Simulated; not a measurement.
# SrAl2S4 (Cccm): H_i (bond centre, by S), q = +1

Aim: the structure, spin and electronic states of H_i (bond centre, by S) in SrAl2S4 (Cccm) with charge +1. The model is a cell of 56 host atoms with 1 H put in.

Method: plane-wave PAW DFT, PBEsol; relaxation and single points of a defect supercell at fixed charge in a uniform background.

## 1. The starting structure

The cell holds 57 atoms: 8 Sr, 16 Al, 32 S and 1 H. Its edges and angles: a = 14.695 Å, b = 11.978 Å, c = 11.937 Å, α = 75.8°, β = 52.2°, γ = 52.0°. It derives from SrAl2S4 (space group Cccm). Nearest the centre at fractional (0.352, 0.648, 0.484): H57 at 0.00 Å, Al13 at 1.10 Å, S26 at 1.14 Å, Al10 at 2.40 Å, S29 at 2.66 Å, S47 at 2.98 Å, S53 at 2.98 Å, S31 at 3.51 Å. The cell carries charge +1.

Known beforehand: the electronic dielectric constant, (5.15, 4.65, 4.64), and the static one, (9.32, 8.46, 7.92), from a response run on this crystal (DFPT, PBEsol) at that run's own cell.

The cell's shortest repeat is 11.8 Å.

## 2. Relaxation, PBEsol

Each atom starts 0.05 Å or so off its site in a random direction: a symmetric start keeps its symmetry, and would miss off-centre moves and Jahn–Teller distortions. Forces are taken at one point at (¼, ¼, ¼). The cell holds 1 electron fewer than the neutral one, with a uniform background that keeps it neutral on the whole.

File qp1.relax/input.yaml:

```yaml
crystal:
  lattice:
    - [0.0, 10.36681709, 10.41477452]
    - [5.91708563, 0.0, 10.41477452]
    - [5.91708563, 10.36681709, 0.0]
  atoms:
    - { symbol: Sr, position: [0.375, 0.875, 0.125] }
    - { symbol: Sr, position: [0.375, 0.875, 0.625] }
    - { symbol: Sr, position: [0.875, 0.375, 0.125] }
    - { symbol: Sr, position: [0.875, 0.375, 0.625] }
    - { symbol: Sr, position: [0.125, 0.625, 0.375] }
    - { symbol: Sr, position: [0.125, 0.625, 0.875] }
    - { symbol: Sr, position: [0.625, 0.125, 0.375] }
    - { symbol: Sr, position: [0.625, 0.125, 0.875] }
    - { symbol: Al, position: [0.11860939, 0.88139061, 0.11981368] }
    - { symbol: Al, position: [0.11860939, 0.88139061, 0.61981368] }
    - { symbol: Al, position: [0.61860939, 0.38139061, 0.11981368] }
    - { symbol: Al, position: [0.61860939, 0.38139061, 0.61981368] }
    - { symbol: Al, position: [0.38139061, 0.61860939, 0.38018632] }
    - { symbol: Al, position: [0.38139061, 0.61860939, 0.88018632] }
    - { symbol: Al, position: [0.88139061, 0.11860939, 0.38018632] }
    - { symbol: Al, position: [0.88139061, 0.11860939, 0.88018632] }
    - { symbol: Al, position: [0.36981368, 0.13018632, 0.36860939] }
    - { symbol: Al, position: [0.36981368, 0.13018632, 0.86860939] }
    - { symbol: Al, position: [0.86981368, 0.63018632, 0.36860939] }
    - { symbol: Al, position: [0.86981368, 0.63018632, 0.86860939] }
    - { symbol: Al, position: [0.13018632, 0.36981368, 0.13139061] }
    - { symbol: Al, position: [0.13018632, 0.36981368, 0.63139061] }
    - { symbol: Al, position: [0.63018632, 0.86981368, 0.13139061] }
    - { symbol: Al, position: [0.63018632, 0.86981368, 0.63139061] }
    - { symbol: S, position: [0.32363615, 0.67636385, 0.09106717] }
    - { symbol: S, position: [0.32363615, 0.67636385, 0.59106717] }
    - { symbol: S, position: [0.82363615, 0.17636385, 0.09106717] }
    - { symbol: S, position: [0.82363615, 0.17636385, 0.59106717] }
    - { symbol: S, position: [0.17636385, 0.82363615, 0.40893283] }
    - { symbol: S, position: [0.17636385, 0.82363615, 0.90893283] }
    - { symbol: S, position: [0.67636385, 0.32363615, 0.40893283] }
    - { symbol: S, position: [0.67636385, 0.32363615, 0.90893283] }
    - { symbol: S, position: [0.34106717, 0.15893283, 0.07363615] }
    - { symbol: S, position: [0.34106717, 0.15893283, 0.57363615] }
    - { symbol: S, position: [0.84106717, 0.65893283, 0.07363615] }
    - { symbol: S, position: [0.84106717, 0.65893283, 0.57363615] }
    - { symbol: S, position: [0.15893283, 0.34106717, 0.42636385] }
    - { symbol: S, position: [0.15893283, 0.34106717, 0.92636385] }
    - { symbol: S, position: [0.65893283, 0.84106717, 0.42636385] }
    - { symbol: S, position: [0.65893283, 0.84106717, 0.92636385] }
    - { symbol: S, position: [0.41743096, 0.91743096, 0.33256904] }
    - { symbol: S, position: [0.41743096, 0.91743096, 0.83256904] }
    - { symbol: S, position: [0.91743096, 0.41743096, 0.33256904] }
    - { symbol: S, position: [0.91743096, 0.41743096, 0.83256904] }
    - { symbol: S, position: [0.08256904, 0.08256904, 0.16743096] }
    - { symbol: S, position: [0.08256904, 0.08256904, 0.66743096] }
    - { symbol: S, position: [0.58256904, 0.58256904, 0.16743096] }
    - { symbol: S, position: [0.58256904, 0.58256904, 0.66743096] }
    - { symbol: S, position: [0.08256904, 0.58256904, 0.16743096] }
    - { symbol: S, position: [0.08256904, 0.58256904, 0.66743096] }
    - { symbol: S, position: [0.58256904, 0.08256904, 0.16743096] }
    - { symbol: S, position: [0.58256904, 0.08256904, 0.66743096] }
    - { symbol: S, position: [0.41743096, 0.41743096, 0.33256904] }
    - { symbol: S, position: [0.41743096, 0.41743096, 0.83256904] }
    - { symbol: S, position: [0.91743096, 0.91743096, 0.33256904] }
    - { symbol: S, position: [0.91743096, 0.91743096, 0.83256904] }
  supercell: [1, 1, 1]
  defects:
    - { interstitial: { symbol: H, position: [0.351651, 0.648349, 0.484073] } }
total_charge: 1
basis:
  ecutwfc: 420
  xc_grid: 2
hamiltonian:
  xc: pbesol
kpoints:
  mp_grid: { grid: [1, 1, 1], shift: [0.25, 0.25, 0.25] }
scf:
  occupations: { method: fixed }
  max_iter: 100
output:
  forces: true
  charged_corrections: { epsilon: [5.15, 4.65, 4.64], static_epsilon: [9.32, 8.46, 7.92] }
relax:
  f_tol: 0.02
  max_steps: 80
  random_displacement: { amplitude: 0.05, seed: 6714 }
checkpoint:
  write: "../qp1.relax.run"
  compress: false
  write_wavefunctions: true
  write_every: 100000
```

Launch:

```console
dft run input.yaml --threads 4 --pin off --max-ram 7536MiB --backend cpu --events-out ev --progress --plain --runs-dir out
```

Numbers of over 12 decimals in the logs are rounded to 6 here.

What it wrote:

```text
[... repeated set-up lines and file paths are left out, and long positions are rounded to six places ...]
Engine: dft, x86_64-unknown-linux-gnu
Pseudopotentials: kind: paw
Pseudopotential: Sr, paw, valence charge 10, recommended cutoff 420 eV (normal), Sr.paw
Pseudopotential: Al, paw, valence charge 3, recommended cutoff 420 eV (normal), Al.paw
Pseudopotential: S, paw, valence charge 6, recommended cutoff 420 eV (normal), S.paw
Pseudopotential: H, paw, valence charge 1, recommended cutoff 420 eV (normal), H.paw
Functional definition: PBEsol
  exchange = pbesol_x
  correlation = pbesol_c
Crystal: 57 atoms, lattice volume = 1277.713 Å³
Basis set: ecut = 420 eV, 24919 PW (Γ), exchange–correlation on 200×162×160 points (8 copies of the dense FFT grid, shifted against one another)
Bands: 217, of which v1, the nominal top of the filled ones, is band 160 counted from 1 (159 counted from 0)
Symmetry: 1 space group operations
k-points: 1
Non-local potential: Sr, projectors of the file, l = 0: 3, l = 1: 2, l = 2: 2
Non-local potential: Al, projectors of the file, l = 0: 2, l = 1: 2, l = 2: 1
Non-local potential: S, projectors of the file, l = 0: 2, l = 1: 2, l = 2: 2
Non-local potential: H, projectors of the file, l = 0: 2, l = 1: 1
PAW form: soft (Blöchl's): semilocal exchange-correlation on the pseudo side does not see the compensation charge
PAW frozen core: Sr, regenerated for the run's functional, and the local potential with it (the file was generated under x = pbe(κ = 0.804, μ = 0.219515), c = pbe(β = 0.066725))
PAW frozen core: Al, regenerated for the run's functional, and the local potential with it (the file was generated under x = pbe(κ = 0.804, μ = 0.219515), c = pbe(β = 0.066725))
PAW frozen core: S, regenerated for the run's functional, and the local potential with it (the file was generated under x = pbe(κ = 0.804, μ = 0.219515), c = pbe(β = 0.066725))
PAW one-centre angular grid: Sr, 110 points (default); XC on 64 Gauss nodes
PAW one-centre angular grid: Al, 110 points (default); XC on 64 Gauss nodes
PAW one-centre angular grid: S, 110 points (default); XC on 64 Gauss nodes
PAW one-centre angular grid: H, 110 points (default); XC on 64 Gauss nodes
Initial density: superposition of atomic densities (neutral atoms scaled as one to the charged cell's electrons: chi_scale 0, normalization atom), corrected by the library's trained network
Initial wavefunctions: pseudopotential atomic-orbital guess
Functional: x = pbesol(κ = 0.804, μ = 0.123457), c = pbesol(β = 0.046)
SCF iter   1: F=—  HF=-64743.975510 eV  |F-HF|=—  |Δ(HF+E_count)|=         —  Δρ=4.43e-3  dr2=6.42e-1  ethr=1.77e-3  ⟨swp⟩=9.0  Hψ=1023  notcnv=0  defer=53
preconditioner: auto → Resta (q_TF=auto, 2.166 Å⁻¹)  ε∞=3.4  [insulator: Δε(μ)=3.374 eV  Ē_g=11.636 eV  n_scr=192 (ndim 8)  ℏωp=18.1 eV  f_vac=0.036  ε∞_Penn≈3.4]
SCF iter   2: F=—  HF=-64743.801556 eV  |F-HF|=—  |Δ(HF+E_count)|=   1.74e-1  Δρ=2.01e-3  dr2=1.08e-1  ethr=2.01e-4  ⟨swp⟩=5.0  Hψ=388  notcnv=0  defer=55
SCF iter   3: F=—  HF=-64743.770634 eV  |F-HF|=—  |Δ(HF+E_count)|=   3.09e-2  Δρ=6.05e-4  dr2=7.15e-3  ethr=3.38e-5  ⟨swp⟩=6.0  Hψ=325  notcnv=0  defer=55
SCF iter   4: F=—  HF=-64743.770712 eV  |F-HF|=—  |Δ(HF+E_count)|=   7.83e-5  Δρ=1.61e-4  dr2=5.83e-4  ethr=2.24e-6  ⟨swp⟩=4.0  Hψ=383  notcnv=0  defer=55
SCF iter   5: F=—  HF=-64743.770720 eV  |F-HF|=—  |Δ(HF+E_count)|=   7.90e-6  Δρ=4.52e-5  dr2=5.35e-5  ethr=1.82e-7  ⟨swp⟩=2.0  Hψ=316  notcnv=0  defer=55
SCF iter   6: F=-64743.770738 eV  HF=-64743.770735 eV  |F-HF|=3.22e-6  |Δ(HF+E_count)|=   1.48e-5  Δρ=1.48e-5  dr2=6.26e-6  ethr=3.12e-9  ⟨swp⟩=5.0  Hψ=742  notcnv=0
SCF 1 converged in 6 iterations: F = -64743.770738 eV  dr2 = 6.26e-6
  greatest PAW one-centre occupation: 0.986 electrons in one spin orbital (limit 2), on the Sr atom at site 1 (counted from 0), in its partial waves of l = 0
relax step   1: F+E_penalty+E_count = -64743.77073786 eV  Δ(F+E_penalty+E_count) = +0.000e0 eV  max|allowed force component| = 1.242e1 eV/Å  Δτ_max = 0.0000 Å  (6 SCF iters, dr2 threshold 1.00e-5 eV, accepted)
[... the SCF cycles and remarks between the steps are left out from here to the last step ...]
relax step   2: F+E_penalty+E_count = -64746.87243984 eV  Δ(F+E_penalty+E_count) = -3.102e0 eV  max|allowed force component| = 6.495e0 eV/Å  Δτ_max = 0.1989 Å  (5 SCF iters, dr2 threshold 1.00e-4 eV, accepted)
relax step   3: F+E_penalty+E_count = -64748.72037567 eV  Δ(F+E_penalty+E_count) = -1.848e0 eV  max|allowed force component| = 2.308e0 eV/Å  Δτ_max = 0.1984 Å  (5 SCF iters, dr2 threshold 1.00e-4 eV, accepted)
relax step   4: F+E_penalty+E_count = -64749.23593308 eV  Δ(F+E_penalty+E_count) = -5.156e-1 eV  max|allowed force component| = 1.002e0 eV/Å  Δτ_max = 0.1687 Å  (5 SCF iters, dr2 threshold 1.00e-4 eV, accepted)
relax step   5: F+E_penalty+E_count = -64749.41703191 eV  Δ(F+E_penalty+E_count) = -1.811e-1 eV  max|allowed force component| = 9.469e-1 eV/Å  Δτ_max = 0.2000 Å  (4 SCF iters, dr2 threshold 1.00e-4 eV, accepted)
relax step   6: F+E_penalty+E_count = -64749.59504635 eV  Δ(F+E_penalty+E_count) = -1.780e-1 eV  max|allowed force component| = 7.032e-1 eV/Å  Δτ_max = 0.1952 Å  (4 SCF iters, dr2 threshold 1.00e-4 eV, accepted)
relax step   7: F+E_penalty+E_count = -64749.72407839 eV  Δ(F+E_penalty+E_count) = -1.290e-1 eV  max|allowed force component| = 4.657e-1 eV/Å  Δτ_max = 0.2000 Å  (4 SCF iters, dr2 threshold 1.00e-4 eV, accepted)
relax step   8: F+E_penalty+E_count = -64749.78096480 eV  Δ(F+E_penalty+E_count) = -5.689e-2 eV  max|allowed force component| = 3.802e-1 eV/Å  Δτ_max = 0.2000 Å  (4 SCF iters, dr2 threshold 9.51e-5 eV, accepted)
relax step   9: F+E_penalty+E_count = -64749.82546890 eV  Δ(F+E_penalty+E_count) = -4.450e-2 eV  max|allowed force component| = 5.941e-1 eV/Å  Δτ_max = 0.1950 Å  (4 SCF iters, dr2 threshold 6.34e-5 eV, accepted)
relax step  10: F+E_penalty+E_count = -64749.89351869 eV  Δ(F+E_penalty+E_count) = -6.805e-2 eV  max|allowed force component| = 8.756e-1 eV/Å  Δτ_max = 0.1954 Å  (4 SCF iters, dr2 threshold 1.00e-4 eV, accepted)
relax step  11: F+E_penalty+E_count = -64750.00707638 eV  Δ(F+E_penalty+E_count) = -1.136e-1 eV  max|allowed force component| = 6.812e-1 eV/Å  Δτ_max = 0.1961 Å  (4 SCF iters, dr2 threshold 1.00e-4 eV, accepted)
relax step  12: F+E_penalty+E_count = -64750.09634548 eV  Δ(F+E_penalty+E_count) = -8.927e-2 eV  max|allowed force component| = 4.698e-1 eV/Å  Δτ_max = 0.1955 Å  (4 SCF iters, dr2 threshold 1.00e-4 eV, accepted)
relax step  13: F+E_penalty+E_count = -64750.15684573 eV  Δ(F+E_penalty+E_count) = -6.050e-2 eV  max|allowed force component| = 5.044e-1 eV/Å  Δτ_max = 0.1941 Å  (4 SCF iters, dr2 threshold 1.00e-4 eV, accepted)
relax step  14: F+E_penalty+E_count = -64750.19023768 eV  Δ(F+E_penalty+E_count) = -3.339e-2 eV  max|allowed force component| = 3.873e-1 eV/Å  Δτ_max = 0.0885 Å  (4 SCF iters, dr2 threshold 1.00e-4 eV, accepted)
relax step  15: F+E_penalty+E_count = -64750.25583561 eV  Δ(F+E_penalty+E_count) = -6.560e-2 eV  max|allowed force component| = 2.873e-1 eV/Å  Δτ_max = 0.1961 Å  (4 SCF iters, dr2 threshold 8.84e-5 eV, accepted)
relax step  16: F+E_penalty+E_count = -64750.33275665 eV  Δ(F+E_penalty+E_count) = -7.692e-2 eV  max|allowed force component| = 4.072e-1 eV/Å  Δτ_max = 0.1948 Å  (5 SCF iters, dr2 threshold 4.54e-5 eV, accepted)
relax step  17: F+E_penalty+E_count = -64750.42153977 eV  Δ(F+E_penalty+E_count) = -8.878e-2 eV  max|allowed force component| = 3.316e-1 eV/Å  Δτ_max = 0.1976 Å  (4 SCF iters, dr2 threshold 9.12e-5 eV, accepted)
relax step  18: F+E_penalty+E_count = -64750.48021582 eV  Δ(F+E_penalty+E_count) = -5.868e-2 eV  max|allowed force component| = 2.209e-1 eV/Å  Δτ_max = 0.1944 Å  (5 SCF iters, dr2 threshold 7.29e-5 eV, accepted)
relax step  19: F+E_penalty+E_count = -64750.49882785 eV  Δ(F+E_penalty+E_count) = -1.861e-2 eV  max|allowed force component| = 1.095e-1 eV/Å  Δτ_max = 0.1369 Å  (5 SCF iters, dr2 threshold 2.17e-5 eV, accepted)
relax step  20: F+E_penalty+E_count = -64750.50907266 eV  Δ(F+E_penalty+E_count) = -1.024e-2 eV  max|allowed force component| = 2.004e-1 eV/Å  Δτ_max = 0.1545 Å  (5 SCF iters, dr2 threshold 2.94e-6 eV, accepted)
relax step  21: F+E_penalty+E_count = -64750.51361802 eV  Δ(F+E_penalty+E_count) = -4.545e-3 eV  max|allowed force component| = 5.634e-2 eV/Å  Δτ_max = 0.0846 Å  (4 SCF iters, dr2 threshold 9.86e-6 eV, accepted)
SCF iter   1: F=—  HF=-64750.514053 eV  |F-HF|=—  |Δ(HF+E_count)|=         —  Δρ=4.37e-4  dr2=1.64e-3  ethr=4.30e-6  ⟨swp⟩=6.0  Hψ=506  notcnv=0  defer=55
SCF iter   2: F=—  HF=-64750.513789 eV  |F-HF|=—  |Δ(HF+E_count)|=   2.63e-4  Δρ=2.20e-4  dr2=3.69e-4  ethr=5.12e-7  ⟨swp⟩=2.0  Hψ=281  notcnv=0  defer=55
SCF iter   3: F=—  HF=-64750.513689 eV  |F-HF|=—  |Δ(HF+E_count)|=   1.01e-4  Δρ=3.26e-5  dr2=1.33e-5  ethr=1.15e-7  ⟨swp⟩=2.0  Hψ=277  notcnv=0  defer=54
SCF iter   4: F=—  HF=-64750.514773 eV  |F-HF|=—  |Δ(HF+E_count)|=   1.08e-3  Δρ=7.84e-6  dr2=1.07e-6  ethr=4.17e-9  ⟨swp⟩=2.0  Hψ=296  notcnv=0  defer=49
SCF iter   5: F=—  HF=-64750.514774 eV  |F-HF|=—  |Δ(HF+E_count)|=   5.58e-7  Δρ=2.41e-6  dr2=1.24e-7  ethr=3.13e-11  ⟨swp⟩=5.0  Hψ=796  notcnv=0
SCF iter   6: F=-64750.514774 eV  HF=-64750.514774 eV  |F-HF|=1.38e-8  |Δ(HF+E_count)|=   1.30e-7  Δρ=8.53e-7  dr2=2.38e-8  ethr=3.13e-11  ⟨swp⟩=4.0  Hψ=689  notcnv=0
SCF 22 converged in 6 iterations: F = -64750.514774 eV  dr2 = 2.38e-8
relax step  22: F+E_penalty+E_count = -64750.51477413 eV  Δ(F+E_penalty+E_count) = -1.156e-3 eV  max|allowed force component| = 1.740e-2 eV/Å  Δτ_max = 0.0217 Å  (6 SCF iters, accepted)
NSCF: frozen V_eff on 1 k-points
the band table was solved once a step of the walk had ended and its energy, with any forces and stress, was formed, with the checks that follow a solve (1205 applications of the Hamiltonian). They found nothing against the state; [...]
SCF converged after 6 iterations
Free energy (F): -64750.514774 eV
Harris-Foulkes:  -64750.514774 eV  (|F-HF|=1.38e-8)
Internal energy: -64750.514774 eV  (E = F + TS)
E sigma→0 (E₀):  -64750.514774 eV
Fermi energy:    4.418912 eV
--- Per-component energies (eV) ---
  E_band       = -985.610558
  E_kinetic    = 5786.180915
  E_local      = -10257.554475  (includes V_loc(G=0)·N_el)
  E_nonlocal   = 2702.520958
  E_hartree    = 2959.598584
  E_xc         = -5101.775145
  E_vxc        = -4583.457723  (∫ρ·V_xc dr)
  E_paw        = -47127.547314  (= ΣΔE_a)
  E_vpaw       = -552.495817  (= ΣTr[D̂ρ^β])
  E_aug_tail   = -0.001106  (compensation charges beyond the density's cutoff)
  E_ewald      = -13715.300572
  E_core_change = 3.363381  (= ΣΔE_core)
  E_smearing   = -0.000000  (= −TS)
  E_closure    = 0.000000  (closes the sum)
  E_deformation_potential = 12.312432  (in the stress; not in F)
  Σ components = -64750.514774   (vs F -64750.514774, Δ=0.00e0)
--- Forces (eV/Å), atoms counted from 1 ---
  atom   1  Sr     0.00001097    -0.00216627    -0.00055058
  atom   2  Sr    -0.00306181     0.00244601     0.00520327
  [... 7 atoms left out ...]
  atom  10  Al    -0.01021258     0.01739761     0.00190805
  [... 2 atoms left out ...]
  atom  13  Al     0.00312567    -0.00946989     0.00384178
  [... 12 atoms left out ...]
  atom  26  S     -0.00125582     0.00766072    -0.00496221
  [... 2 atoms left out ...]
  atom  29  S     -0.00104676    -0.00304977     0.00126213
  [... 1 atom left out ...]
  atom  31  S     -0.00127892    -0.00096709     0.00279706
  [... 9 atoms left out ...]
  atom  41  S     -0.00394562     0.00048811     0.00186545
  [... 5 atoms left out ...]
  atom  47  S      0.00836441    -0.00027873     0.00062510
  [... 2 atoms left out ...]
  atom  50  S     -0.00172720     0.00015575    -0.00316412
  [... 2 atoms left out ...]
  atom  53  S      0.00361483     0.00053546    -0.00103264
  [... 3 atoms left out ...]
  atom  57  H      0.00345959     0.00846412    -0.00205814
  max |Σ_I F_I| component: 3.76e-5 eV/Å
--- Charged-cell corrections in eV (Makov–Payne, q = +1.000 e, ε = [9.320, 8.460, 7.920]) ---
  F (periodic)     = -64750.514774  (uncorrected; the corrections below are reported, never added to it)
  E_corr1          = +0.223219  (monopole, q²α_M/2ε̄L, of the cell on which ε is isotropic)
  F Makov-Payne    = -64750.291555  (F + E_corr1; no measured alignment; for a localised charge, not one spread in a band: unchecked)
  no potential alignment in this run, which stands beside a crystal: run the host's input off dft write-host-input, and read the two finished runs by dft place-levels (neither reads a slab, a wire or a sheet, whose cell leaves a vacuum)
--- Band table (eV) ---
  k-point 0: bands = ["-29.0635", "-29.0588", "-29.0023", "-28.9993", [... 209 left out ...] "10.7357", "10.8138", "10.8448", "10.8601"]
--- Relaxed structure (22 steps of the walk, 22 accepted, 0 SCFs on fresh bases) ---
  F+E_penalty+E_count = -64750.51477413 eV   max|allowed force component| = 1.740e-2 eV/Å
  atoms:
    - { symbol: Sr, position: [0.378719, 0.874667, 0.117351] }
    - { symbol: Sr, position: [0.372312, 0.879054, 0.622888] }
    [... 7 atoms left out ...]
    - { symbol: Al, position: [0.026958, 0.973007, 0.611111] }
    [... 2 atoms left out ...]
    - { symbol: Al, position: [0.376153, 0.624321, 0.378202] }
    [... 12 atoms left out ...]
    - { symbol: S, position: [0.337025, 0.663837, 0.583260] }
    [... 2 atoms left out ...]
    - { symbol: S, position: [0.174920, 0.825287, 0.401494] }
    [... 1 atom left out ...]
    - { symbol: S, position: [0.683441, 0.316578, 0.414121] }
    [... 9 atoms left out ...]
    - { symbol: S, position: [0.413636, 0.919637, 0.333116] }
    [... 5 atoms left out ...]
    - { symbol: S, position: [0.579478, 0.585666, 0.168248] }
    [... 2 atoms left out ...]
    - { symbol: S, position: [0.081556, 0.585907, 0.665650] }
    [... 2 atoms left out ...]
    - { symbol: S, position: [0.414191, 0.421251, 0.334030] }
    [... 3 atoms left out ...]
    - { symbol: H, position: [0.470051, 0.532749, 0.533565] }
```

Wall time 94 s (4 threads of Intel Xeon 6975P-C (Granite Rapids), shared host); peak memory 1.9 GiB; 5.6 min of CPU time.

Relaxation path:

| step | energy less that of the first step (eV) | largest force component (eV/Å) |
| --- | --- | --- |
| 1 | 0.0000 | 12.4152 |
| 2 | -3.1017 | 6.4946 |
| 3 | -4.9496 | 2.3077 |
| 4 | -5.4652 | 1.0017 |
| 5 | -5.6463 | 0.9469 |
| 6 | -5.8243 | 0.7032 |
| 7 | -5.9533 | 0.4657 |
| 8 | -6.0102 | 0.3802 |
| 9 | -6.0547 | 0.5941 |
| 10 | -6.1228 | 0.8756 |
| 11 | -6.2363 | 0.6812 |
| 12 | -6.3256 | 0.4698 |
| 13 | -6.3861 | 0.5044 |
| 14 | -6.4195 | 0.3873 |
| 15 | -6.4851 | 0.2873 |
| 16 | -6.5620 | 0.4072 |
| 17 | -6.6508 | 0.3316 |
| 18 | -6.7095 | 0.2209 |
| 19 | -6.7281 | 0.1095 |
| 20 | -6.7383 | 0.2004 |
| 21 | -6.7429 | 0.0563 |
| 22 | -6.7440 | 0.0174 |

The atoms that moved most (Å, from the sites as typed, ahead of the random displacement, the mean shift of all atoms taken out):

| atom | dx | dy | dz | length |
| --- | --- | --- | --- | --- |
| H57 | -0.391 | 1.743 | 0.026 | 1.786 |
| Al10 | 0.491 | -1.038 | -0.003 | 1.148 |
| S28 | -0.144 | 0.097 | -0.004 | 0.174 |
| Sr8 | 0.103 | 0.017 | -0.087 | 0.136 |
| S26 | -0.120 | 0.060 | 0.006 | 0.134 |
| Sr4 | 0.104 | 0.013 | 0.084 | 0.134 |
| S31 | -0.011 | 0.129 | -0.003 | 0.130 |
| S46 | 0.028 | -0.122 | -0.015 | 0.126 |

The largest force component ends at 0.0174 eV/Å, within the tolerance of 0.02 eV/Å. The energy fell by 6.74 eV, counted from the randomly displaced start.

Neighbours of H57 at the end:

| atom | distance (Å) |
| --- | --- |
| S26 | 1.375 |
| S31 | 2.212 |
| Al12 | 2.578 |
| Al13 | 2.612 |
| S48 | 3.252 |
| S54 | 3.295 |
| S47 | 3.649 |
| Sr2 | 3.654 |
| S53 | 3.665 |
| Sr6 | 3.684 |
| Al14 | 3.691 |

(Continued in part 2 of 2.)

[Logs are printed without paths, hosts, clocks, repeated set-up lines and the standing remarks that a program may print on its own settings, such as how far it seeks lower states.]

[Hosts, paths, dates, database ids (printed as entryN), source tags and the programs' standing remarks are cut or masked in the printed files.]

[A defect's name tells the site on which it was built; relaxed atoms can leave that site.]

[For some hosts the program warned that the k-mesh of the response run may be too coarse for force constants and the static dielectric constant; such warnings are not shown here.]
